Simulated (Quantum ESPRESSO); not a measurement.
# The (210) face of bcc Li (12-atom slab): surface electronic structure, part 9 of 9

Aim: the bands that angle-resolved photoemission would see on the (210) face of bcc Li (12-atom slab), and the vacuum level.

Quantum ESPRESSO 7.5; DFT, PBEsol, plane waves, ultrasoft GBRV pseudopotentials, scalar-relativistic.

So far, work function, upper face (eV): step 7 (planar potential and vacuum level) 3.00.

## (11) Constant-energy maps

The bands are solved at chosen points on the fixed potential, and their plane-wave coefficients give each state's share by layer.

Contents of bands.in:

```
&control
  calculation = 'bands'
  prefix = 'pes'
  outdir = './tmp'
  pseudo_dir = './pp'
  verbosity = 'high'
/
&system
  ibrav = 0
  nat = 12
  ntyp = 1
  ecutwfc = 40.0
  ecutrho = 200.0
  occupations = 'smearing'
  nbnd = 29
  smearing = 'fd'
  degauss = 0.00367
/
&electrons
  conv_thr = 1.2e-08
  mixing_beta = 0.3
  electron_maxstep = 120
  mixing_mode = 'local-TF'
  diago_full_acc = .true.
/
ATOMIC_SPECIES
Li 6.9400 li_pbesol_v1.4.uspp.F.UPF
CELL_PARAMETERS angstrom
 3.509300040 0.000000000 0.000000000
 0.000000000 7.847033530 0.000000000
 0.000000000 0.000000000 21.631736050
ATOMIC_POSITIONS crystal
Li 1.000000000 0.348143900 0.688922760
Li 0.500000000 0.023565970 0.656113180
Li 1.000000000 0.700974590 0.622406000
Li 0.500000000 0.404430860 0.582626990
Li 1.000000000 0.116666670 0.554413340
Li 0.500000000 0.816666670 0.518137780
Li 1.000000000 0.516666670 0.481862220
Li 0.500000000 0.216666670 0.445586660
Li 1.000000000 0.928902480 0.417373010
Li 0.500000000 0.632358750 0.377594000
Li 1.000000000 0.309767360 0.343886820
Li 0.500000000 -0.014810560 0.311077240
K_POINTS crystal
81
 0.38004010 -0.38627250 0.00000000 1
 0.45753510 -0.38627250 0.00000000 1
 -0.46496990 -0.38627250 0.00000000 1
 -0.38747490 -0.38627250 0.00000000 1
 -0.30998000 -0.38627250 0.00000000 1
 -0.23248500 -0.38627250 0.00000000 1
 ! [... 73 more points ...]
 -0.07749500 0.00000000 0.00000000 1
 0.00000000 0.00000000 0.00000000 1
```

Started as:

```console
OMP_NUM_THREADS=1 mpirun -n 8 pw.x -nk 8 -in bands.in > bands.out
```

Log:

```text
[banner, memory and clock lines left out]
Program PWSCF v.7.5 starts

          URL

     Atomic positions and unit cell read from directory:
     ./tmp/pes.save/

     Message from routine setup:
     using ibrav=0 with symmetry is DISCOURAGED, use correct ibrav instead

     G-vector sticks info

     bravais-lattice index     =            0
     lattice parameter (alat)  =       6.6316  a.u.
     unit-cell volume          =    4019.8883 (a.u.)^3
     number of atoms/cell      =           12
     number of atomic types    =            1
     number of electrons       =        36.00
     number of Kohn-Sham states=           29
     kinetic-energy cutoff     =      40.0000  Ry
     charge density cutoff     =     200.0000  Ry
     Exchange-correlation= SLA  PW   PSX  PSC
                           (   1   4  10   8   0   0   0)

     celldm(1)=   6.631616  celldm(2)=   0.000000  celldm(3)=   0.000000
     celldm(4)=   0.000000  celldm(5)=   0.000000  celldm(6)=   0.000000

     crystal axes: (cart. coord. in units of alat)
               a(1) = (   1.000000   0.000000   0.000000 )
               a(2) = (   0.000000   2.236068   0.000000 )
               a(3) = (   0.000000   0.000000   6.164117 )

     reciprocal axes: (cart. coord. in units 2 pi/alat)
               b(1) = (  1.000000  0.000000  0.000000 )
               b(2) = (  0.000000  0.447214  0.000000 )
               b(3) = (  0.000000  0.000000  0.162229 )

     PseudoPot. # 1 for Li read from file:
     ./pp/li_pbesol_v1.4.uspp.F.UPF
     Pseudo is Ultrasoft, Zval =  3.0
     Generated by new atomic code, or converted to UPF format
     Using radial grid of  751 points,  5 beta functions with:
                l(1) =   0
                l(2) =   0
                l(3) =   0
                l(4) =   1
                l(5) =   1
     Q(r) pseudized with 10 coefficients,  rinner =    1.150   1.150   1.150

     atomic species   valence    mass     pseudopotential
     Li                3.00     6.94000     Li( 1.00)

      4 Sym. Ops., with inversion, found ( 2 have fractional translation)

                                    s                        frac. trans.

      isym =  1     identity

 cryst.   s( 1) = (     1          0          0      )
                  (     0          1          0      )
                  (     0          0          1      )

 cart.    s( 1) = (  1.0000000  0.0000000  0.0000000 )
                  (  0.0000000  1.0000000  0.0000000 )
                  (  0.0000000  0.0000000  1.0000000 )

      isym =  2     180 deg rotation - cart. axis [1,0,0]

 cryst.   s( 2) = (     1          0          0      )    f =(  0.5000000 )
                  (     0         -1          0      )       ( -0.3333333 )
                  (     0          0         -1      )       (  0.0000000 )

 cart.    s( 2) = (  1.0000000  0.0000000  0.0000000 )    f =(  0.5000000 )
                  (  0.0000000 -1.0000000  0.0000000 )       ( -0.7453560 )
                  (  0.0000000  0.0000000 -1.0000000 )       (  0.0000000 )

      isym =  3     inversion

 cryst.   s( 3) = (    -1          0          0      )    f =(  0.5000000 )
                  (     0         -1          0      )       ( -0.3333333 )
                  (     0          0         -1      )       (  0.0000000 )

 cart.    s( 3) = ( -1.0000000  0.0000000  0.0000000 )    f =(  0.5000000 )
                  (  0.0000000 -1.0000000  0.0000000 )       ( -0.7453560 )
                  (  0.0000000  0.0000000 -1.0000000 )       (  0.0000000 )

      isym =  4     inv. 180 deg rotation - cart. axis [1,0,0]

 cryst.   s( 4) = (    -1          0          0      )
                  (     0          1          0      )
                  (     0          0          1      )

 cart.    s( 4) = ( -1.0000000  0.0000000  0.0000000 )
                  (  0.0000000  1.0000000  0.0000000 )
                  (  0.0000000  0.0000000  1.0000000 )

   Cartesian axes

     site n.     atom                  positions (alat units)
         1        Li     tau(   1) = (   1.0000000   0.7784734   4.2466005  )
         2        Li     tau(   2) = (   0.5000000   0.0526951   4.0443584  )
         3        Li     tau(   3) = (   1.0000000   1.5674269   3.8365834  )
         4        Li     tau(   4) = (   0.5000000   0.9043349   3.5913809  )
         5        Li     tau(   5) = (   1.0000000   0.2608746   3.4174687  )
         6        Li     tau(   6) = (   0.5000000   1.8261222   3.1938619  )
         7        Li     tau(   7) = (   1.0000000   1.1553018   2.9702551  )
         8        Li     tau(   8) = (   0.5000000   0.4844814   2.7466483  )
         9        Li     tau(   9) = (   1.0000000   2.0770891   2.5727361  )
        10        Li     tau(  10) = (   0.5000000   1.4139972   2.3275336  )
        11        Li     tau(  11) = (   1.0000000   0.6926609   2.1197586  )
        12        Li     tau(  12) = (   0.5000000  -0.0331174   1.9175165  )

   Crystallographic axes

     site n.     atom                  positions (cryst. coord.)
         1        Li     tau(   1) = (  1.0000000  0.3481439  0.6889228  )
         2        Li     tau(   2) = (  0.5000000  0.0235660  0.6561132  )
         3        Li     tau(   3) = (  1.0000000  0.7009746  0.6224060  )
         4        Li     tau(   4) = (  0.5000000  0.4044309  0.5826270  )
         5        Li     tau(   5) = (  1.0000000  0.1166667  0.5544133  )
         6        Li     tau(   6) = (  0.5000000  0.8166667  0.5181378  )
         7        Li     tau(   7) = (  1.0000000  0.5166667  0.4818622  )
         8        Li     tau(   8) = (  0.5000000  0.2166667  0.4455867  )
         9        Li     tau(   9) = (  1.0000000  0.9289025  0.4173730  )
        10        Li     tau(  10) = (  0.5000000  0.6323587  0.3775940  )
        11        Li     tau(  11) = (  1.0000000  0.3097674  0.3438868  )
        12        Li     tau(  12) = (  0.5000000 -0.0148106  0.3110772  )

     number of k points=    81  Fermi-Dirac smearing, width (Ry)=  0.0037
                       cart. coord. in units 2pi/alat
        k(    1) = (   0.3800401  -0.1727463   0.0000000), wk =   0.0246914
        k(    2) = (   0.4575351  -0.1727463   0.0000000), wk =   0.0246914
        k(    3) = (  -0.4649699  -0.1727463   0.0000000), wk =   0.0246914
        k(    4) = (  -0.3874749  -0.1727463   0.0000000), wk =   0.0246914
        k(    5) = (  -0.3099800  -0.1727463   0.0000000), wk =   0.0246914
        k(    6) = (  -0.2324850  -0.1727463   0.0000000), wk =   0.0246914
        k(    7) = (  -0.1549900  -0.1727463   0.0000000), wk =   0.0246914
        k(    8) = (  -0.0774950  -0.1727463   0.0000000), wk =   0.0246914
        k(    9) = (   0.0000000  -0.1727463   0.0000000), wk =   0.0246914
[...]
-47.2354 -47.2318 -47.2040 -47.2038  -3.4400  -3.0237  -2.7597  -2.2779
    -1.6756  -1.1420  -0.4179  -0.3636  -0.1460   0.0014   0.1438   0.4264
     0.8813   0.9378   1.5256   1.6690   2.1948

          k =-0.2325-0.1727 0.0000 ( 17161 PWs)   bands (ev):

   -48.1317 -48.1317 -47.8242 -47.8242 -47.6176 -47.6176 -47.2529 -47.2484
[...]
0.8866   1.1934   1.7170   1.9343   2.0980

          k =-0.1550-0.1727 0.0000 ( 17190 PWs)   bands (ev):

[...]
0.7974   1.4669   1.8545   2.1247   2.1655

          k =-0.0775-0.1727 0.0000 ( 17179 PWs)   bands (ev):

[...]
0.6542   1.4110   1.7619   1.9674   2.1326

          k = 0.0000-0.1727 0.0000 ( 17226 PWs)   bands (ev):

[...]
0.6003   1.3677   1.7233   1.9002   2.1052

          k = 0.3800-0.0953 0.0000 ( 17163 PWs)   bands (ev):

[...]
1.0389   1.2350   1.5250   1.9471   2.1538

          k = 0.4575-0.0953 0.0000 ( 17149 PWs)   bands (ev):

[...]
1.1776   1.4294   1.8937   1.9994   2.0511

          k =-0.4650-0.0953 0.0000 ( 17159 PWs)   bands (ev):

[...]
1.2028   1.4238   1.9107   2.0168   2.0655

          k =-0.3875-0.0953 0.0000 ( 17162 PWs)   bands (ev):

[...]
1.0538   1.2690   1.5417   1.9376   2.1618

          k =-0.3100-0.0953 0.0000 ( 17164 PWs)   bands (ev):

[...]
0.7272   1.0756   1.5162   1.9756   2.1721

          k =-0.2325-0.0953 0.0000 ( 17167 PWs)   bands (ev):

[...]
0.8716   1.3154   1.6984   1.8005   2.1227

          k =-0.1550-0.0953 0.0000 ( 17171 PWs)   bands (ev):

[...]
0.9832   1.4793   1.8501   1.9483   2.1248

          k =-0.0775-0.0953 0.0000 ( 17200 PWs)   bands (ev):

[...]
k = 0.0000-0.0953 0.0000 ( 17180 PWs)   bands (ev):

[...]
k = 0.3800-0.0178 0.0000 ( 17114 PWs)   bands (ev):

[...]
k = 0.4575-0.0178 0.0000 ( 17153 PWs)   bands (ev):

[...]
k =-0.4650-0.0178 0.0000 ( 17156 PWs)   bands (ev):

[...]
k =-0.3875-0.0178 0.0000 ( 17110 PWs)   bands (ev):

[...]
k =-0.3100-0.0178 0.0000 ( 17119 PWs)   bands (ev):

[...]
k =-0.2325-0.0178 0.0000 ( 17177 PWs)   bands (ev):

[...]
k = 0.0000-0.0178 0.0000 ( 17181 PWs)   bands (ev):

[...]
k = 0.3800 0.0597 0.0000 ( 17137 PWs)   bands (ev):

[...]
k = 0.4575 0.0597 0.0000 ( 17134 PWs)   bands (ev):

[...]
k =-0.4650 0.0597 0.0000 ( 17134 PWs)   bands (ev):

[...]
k =-0.3875 0.0597 0.0000 ( 17120 PWs)   bands (ev):

[...]
k =-0.3100 0.0597 0.0000 ( 17152 PWs)   bands (ev):

[...]
k =-0.2325 0.0597 0.0000 ( 17176 PWs)   bands (ev):

[...]
k =-0.1550 0.0597 0.0000 ( 17201 PWs)   bands (ev):

[...]
k =-0.0775 0.0597 0.0000 ( 17187 PWs)   bands (ev):

[...]
k = 0.0000 0.0597 0.0000 ( 17186 PWs)   bands (ev):

[...]
k = 0.3800 0.1372 0.0000 ( 17154 PWs)   bands (ev):

[...]
k = 0.4575 0.1372 0.0000 ( 17179 PWs)   bands (ev):

[...]
k =-0.4650 0.1372 0.0000 ( 17181 PWs)   bands (ev):

[...]
k =-0.3875 0.1372 0.0000 ( 17164 PWs)   bands (ev):

[...]
k =-0.3100 0.1372 0.0000 ( 17156 PWs)   bands (ev):

[...]
k =-0.2325 0.1372 0.0000 ( 17166 PWs)   bands (ev):

[...]
k =-0.1550 0.1372 0.0000 ( 17200 PWs)   bands (ev):

[...]
k =-0.0775 0.1372 0.0000 ( 17190 PWs)   bands (ev):

[...]
k = 0.0000 0.1372 0.0000 ( 17190 PWs)   bands (ev):

[...]
k = 0.3800 0.2147 0.0000 ( 17197 PWs)   bands (ev):

[...]
k = 0.4575 0.2147 0.0000 ( 17192 PWs)   bands (ev):

[...]
k =-0.4650 0.2147 0.0000 ( 17194 PWs)   bands (ev):

[...]
k =-0.3875 0.2147 0.0000 ( 17189 PWs)   bands (ev):

[...]
k =-0.3100 0.2147 0.0000 ( 17166 PWs)   bands (ev):

[...]
k =-0.2325 0.2147 0.0000 ( 17139 PWs)   bands (ev):

[...]
k =-0.1550 0.2147 0.0000 ( 17168 PWs)   bands (ev):

[...]
k =-0.0775 0.2147 0.0000 ( 17216 PWs)   bands (ev):

[...]
k = 0.0000 0.2147 0.0000 ( 17228 PWs)   bands (ev):

[...]
k = 0.3800-0.1550 0.0000 ( 17174 PWs)   bands (ev):

[...]
k = 0.4575-0.1550 0.0000 ( 17160 PWs)   bands (ev):

[...]
k =-0.1550-0.1550 0.0000 ( 17194 PWs)   bands (ev):

[...]
k =-0.0775-0.1550 0.0000 ( 17197 PWs)   bands (ev):

[...]
k = 0.0000-0.1550 0.0000 ( 17208 PWs)   bands (ev):

[...]
k = 0.3800-0.0775 0.0000 ( 17151 PWs)   bands (ev):

[...]
k = 0.4575-0.0775 0.0000 ( 17154 PWs)   bands (ev):

[...]
k =-0.4650-0.0775 0.0000 ( 17148 PWs)   bands (ev):

[...]
k =-0.3875-0.0775 0.0000 ( 17152 PWs)   bands (ev):

[...]
k =-0.3100-0.0775 0.0000 ( 17165 PWs)   bands (ev):

[...]
k =-0.2325-0.0775 0.0000 ( 17175 PWs)   bands (ev):

[...]
k =-0.1550-0.0775 0.0000 ( 17186 PWs)   bands (ev):

[...]
k =-0.0775-0.0775 0.0000 ( 17197 PWs)   bands (ev):

[...]
k = 0.0000-0.0775 0.0000 ( 17208 PWs)   bands (ev):

[...]
k = 0.3800 0.0000 0.0000 ( 17104 PWs)   bands (ev):

[...]
k = 0.4575 0.0000 0.0000 ( 17154 PWs)   bands (ev):

[...]
1.1575   1.3804   1.9140   1.9584   2.0480

          k =-0.4650 0.0000 0.0000 ( 17158 PWs)   bands (ev):

[...]
1.1759   1.3774   1.8925   1.9315   2.1030

          k =-0.3875 0.0000 0.0000 ( 17112 PWs)   bands (ev):

[...]
1.1041   1.1939   1.7119   1.7951   2.2324

          k =-0.3100 0.0000 0.0000 ( 17121 PWs)   bands (ev):

[...]
0.6867   1.1831   1.6963   1.7714   2.3247

          k =-0.2325 0.0000 0.0000 ( 17181 PWs)   bands (ev):

[...]
0.9005   0.9559   1.6017   1.9147   2.2035

          k =-0.1550 0.0000 0.0000 ( 17201 PWs)   bands (ev):

[...]
-47.2370 -47.2315 -47.2039 -47.2037  -4.3658  -3.6717  -2.6747  -2.5307
    -2.4403  -1.8271  -1.7967  -1.3128  -0.6630  -0.5083  -0.2852   0.4613
     0.8271   1.1776   1.7943   2.0780   2.4638

          k =-0.0775 0.0000 0.0000 ( 17213 PWs)   bands (ev):

   -48.1321 -48.1321 -47.8246 -47.8246 -47.6180 -47.6180 -47.2550 -47.2479
   -47.2374 -47.2315 -47.2038 -47.2038  -4.5305  -3.8374  -2.8418  -2.6928
    -2.6077  -1.9944  -1.9563  -1.4913  -0.8393  -0.6660  -0.4854   0.2680
     0.6940   1.0414   1.6015   2.1434   2.3708

          k = 0.0000 0.0000 0.0000 ( 17199 PWs)   bands (ev):

   -48.1322 -48.1322 -47.8247 -47.8247 -47.6181 -47.6181 -47.2553 -47.2479
   -47.2375 -47.2315 -47.2038 -47.2038  -4.5852  -3.8926  -2.8978  -2.7472
    -2.6639  -2.0508  -2.0102  -1.5516  -0.8997  -0.7206  -0.5528   0.2020
     0.6428   0.9865   1.5345   2.0923   2.3154

     XML data file, pseudopotentials, collected wavefunctions

                                        0.00s GPU  (     992 calls)
```

The job ended after 1.9 min (8 MPI ranks of Arm Neoverse V2, shared host; 16 min of CPU time).

A(k, E = +0.00 eV), top over kx and ky. Zero: Fermi level; centre [0, 0, 0]; axes [1, 0, 0], [0, 1, 0].

Ten even steps from '0' (0.11 eV⁻¹) to '9' (2.94 eV⁻¹):
```
68951008580015986
23940123332104932
29643140004134692
65930263636203956
28960246264206982
41227001310072214
48970016761007984
44993127972139944
18528030003082581
44993127972139944
48970016761007984
41227001310072214
28960246264206982
65930263636203956
29643140004134692
23940123332104932
68951008580015986
```
Columns: kx (Å⁻¹) from -1.11 to 1.11; rows upwards: ky (Å⁻¹) from -1.11 to 1.11.

A(k, E = -0.50 eV), top over kx and ky. Zero: Fermi level; centre [0, 0, 0]; axes [1, 0, 0], [0, 1, 0].

Ten even steps from '0' (0.11 eV⁻¹) to '9' (3.62 eV⁻¹):
```
17521060006012571
03206011111060230
11003221112230011
01101300100310110
36915006260051963
03100010001000130
56963011011036965
02103000000030120
01003060006030010
02103000000030120
56963011011036965
03100010001000130
36915006260051963
01101300100310110
11003221112230011
03206011111060230
17521060006012571
```
Columns: kx (Å⁻¹) from -1.11 to 1.11; rows upwards: ky (Å⁻¹) from -1.11 to 1.11.

Levels are drawn here with a half width of 0.05 eV, so heights of A(k,E) don't compare between steps with other widths.

In the map at +0.00 eV the intensity peaks 0.14 Å⁻¹ from the map's centre (the map runs past the first zone), and 62 % of the points pass 30 % of that peak; the grid step of 0.14 Å⁻¹ is coarse against sharp contours.

## (12) Outcome

```yaml
work_function: 3.00 eV
states_held_at_the_top: -2.29 eV at Y (44 % on each face); 2.55 eV at X (46 % on each face)
```

In words: The Fermi level of the (210) face of bcc Li (12-atom slab) lies 3.00 eV below the vacuum. 2 levels of weight over 0.3 between −3.0 and 3.0 eV at the labelled points keep to the outer layers (over 36 % in the top region, under 6 % in the middle), as surface states do; of these the nearest to the zero is at -2.29 eV (Y). The slab's own atoms span 8.2 Å, so bulk bands appear as a few quantum-well levels, and states of the two faces can mix.

[Logs are printed without paths, hosts, clocks, repeated set-up lines and the standing remarks that a program may print on its own settings, such as how far it seeks lower states.]

[Hosts, paths, dates, database ids (printed as entryN), source tags and the programs' standing remarks are cut or masked in the printed files.]

[Maps of the electrostatic potential energy from the unnamed code leave out the sawtooth potential of an applied field or a dipole correction, so their vacuum need not be flat; work functions include it.]
